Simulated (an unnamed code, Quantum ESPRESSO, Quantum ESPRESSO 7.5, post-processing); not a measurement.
# Tuning the work function of Ir(100)

Aim: how a monolayer of each of several elements shifts the work function of Ir(100).

Method: plane-wave DFT, LDA, GBRV ultrasoft pseudopotentials (geometry by the unnamed code with PAW datasets; geometry under PBE), in Quantum ESPRESSO 7.5.

The experiments to compare with:

“Anisotropic work function of elemental crystals” (2019, arxiv:1902.07811) quotes from earlier work for Ir (clean (100) face, which reconstructs): work function (clean (100) face, which reconstructs) 5.96 eV.

**1. The starting structure**

The cell holds 5 atoms: 5 Ir. Cell: a = 2.715 Å, b = 2.715 Å, c = 23.680 Å, α = 90.0°, β = 90.0°, γ = 90.0°. It derives from Ir. Vacuum lies along c.

Structure file:

```cif
data_structure
_symmetry_space_group_name_H-M 'P 1'
_symmetry_Int_Tables_number 1
_cell_length_a 2.7153
_cell_length_b 2.7153
_cell_length_c 23.6800
_cell_angle_alpha 90.000
_cell_angle_beta 90.000
_cell_angle_gamma 90.000
_cell_volume 174.59
loop_
_atom_site_label
_atom_site_type_symbol
_atom_site_fract_x
_atom_site_fract_y
_atom_site_fract_z
_atom_site_occupancy
Ir1 Ir 0.00000 0.00000 0.33784 1
Ir2 Ir 0.50000 0.50000 0.41892 1
Ir3 Ir 0.00000 0.00000 0.50000 1
Ir4 Ir 0.50000 0.50000 0.58108 1
Ir5 Ir 0.00000 0.00000 0.66216 1
```

This is the clean slab. Each overlayer is one atom a surface cell, set on the hollow site and held there by symmetry.

This run has no spin polarisation although its electron count is odd. A spin-polarised state was not tried and may lie lower.

**2. Geometry from the unnamed code, clean face**

A relaxation in the unnamed code fixes the structure of this slab for the runs on it.

Input file input.yaml:

```yaml
crystal:
  lattice:
    - [2.7152900398, 0.0, 0.0]
    - [0.0, 2.7152900398, 0.0]
    - [0.0, 0.0, 23.68]
  atoms:
    - { symbol: Ir, position: [0.0, 0.0, 0.3378378378] }
    - { symbol: Ir, position: [0.5, 0.5, 0.4189189189] }
    - { symbol: Ir, position: [0.0, 0.0, 0.5] }
    - { symbol: Ir, position: [0.5, 0.5, 0.5810810811] }
    - { symbol: Ir, position: [0.0, 0.0, 0.6621621622] }
kpoints:
  mp_grid: { grid: [10, 10, 1] }
hamiltonian:
  xc: pbe
scf:
  occupations: { method: fermi_dirac, width: 0.1 }
  convergence: { dr2_threshold: 1.0e-08 }
efield:
  axis: 3
  dipole_correction: true
  ramp_position: 0.97
  ramp_width: 0.04
relax:
  f_tol: 0.01
  constraints: [{ sites: [0, 1, 2] }]
output:
  write_potential: true
  write_density: true
  volumetric_format: npy
```

Run with:

```
> dft run input.yaml --threads 4 --pin off --max-ram 8192MiB --backend cpu --events-out ev --progress --plain --runs-dir out
```

Then come: SCF with pw.x, clean face; projected density of states, clean face; relaxation with the unnamed code, C overlayer; SCF with pw.x, C overlayer; projections on atomic orbitals, C overlayer; relaxation with the unnamed code, O overlayer; self-consistent run, O overlayer; projected density of states, O overlayer; relaxation with the unnamed code, F overlayer; SCF with pw.x, F overlayer; projections on atomic orbitals, F overlayer; the series side by side; A check by hand. Settings of the main run: cutoff 40 Ry, smearing, Marzari-Vanderbilt smearing, smearing width 0.02 Ry, assume isolated esm, esm bc bc1, SCF threshold 1.00e-7 Ry, gbrv-lda-1.5 potentials, 10×10×1 k-mesh, mpi ranks 4, pools 4, omp threads 1, overlayer clean.

**Question.** What will these runs give for the work function of the clean face and change under C?

On a clean face of 5.92 eV the changes run from +0.17 eV (C) to +2.11 eV (F) (LDA, GBRV ultrasoft). The changes follow electronegativity: the more electronegative the overlayer, the higher the work function. Of 4 overlayers planned, 3 are shown; the others were not run or did not converge.

- work function of the clean face: 5.92 eV
- change under C: +0.17 eV
- change under O: +1.34 eV
- change under F: +2.11 eV

The bare face moves by 0.06 eV over the row; it should not move at all, so the changes above are uncertain by about as much. Full 1×1 monolayers on one site are model structures; at this coverage neighbours depolarise each other, and real layers may take other sites or reconstruct. The upper layers were relaxed under PBE at the tabulated lattice constant. Spin-orbit coupling is left out; depending on the atoms that carry the levels of interest, it can split and shift them by tenths of an eV to an eV or more. The runs have no spin polarisation, although Ir can carry a moment.

Computed beside measured:

| quantity | measured | LDA, GBRV ultrasoft, clean |
| --- | --- | --- |
| work function (clean (100) face, which reconstructs) (eV) | 5.96 | 5.92 (-0.04 eV) |

Measured values from arxiv:1902.07811 (2019).

Verdict: The work function is off by -0.04 eV: good agreement. The grades are ours: good and fair within 3 and 7 % for the work function. Other measurements of the same face can differ from the value quoted by 0.1 to 0.2 eV.

Wall times in the study that this comes from, which may hold more runs than are used here, on shared hosts:

| program | run | level | formula | atoms | k-mesh | cutoff | hardware | wall time |
| --- | --- | --- | --- | --- | --- | --- | --- | --- |
| unnamed code | relaxation of atoms | PBE | Ir | 5 | 10×10×1 | 420 eV | 4 threads of Intel Xeon 6975P-C (Granite Rapids) | 10 s |
| unnamed code | relaxation of atoms | PBE | Ir5C | 6 | 10×10×1 | 420 eV | 4 threads of Intel Xeon 6975P-C (Granite Rapids) | 17 s |
| unnamed code | relaxation of atoms | PBE | Ir5O | 6 | 10×10×1 | 420 eV | 4 threads of Intel Xeon 6975P-C (Granite Rapids) | 19 s |
| unnamed code | relaxation of atoms | PBE | Ir5F | 6 | 10×10×1 | 420 eV | 4 threads of Intel Xeon 6975P-C (Granite Rapids) | 28 s |

Each time is that of one step. Some steps read the files of earlier runs, which need not all be listed here.

[Logs are printed without paths, hosts, clocks, repeated set-up lines and the standing remarks that a program may print on its own settings, such as how far it seeks lower states.]

[Hosts, paths, dates, database ids (printed as entryN), source tags and the programs' standing remarks are cut or masked in the printed files.]

[Maps of the electrostatic potential energy from the unnamed code leave out the sawtooth potential of an applied field or a dipole correction, so their vacuum need not be flat; planar profiles and work functions include it.]
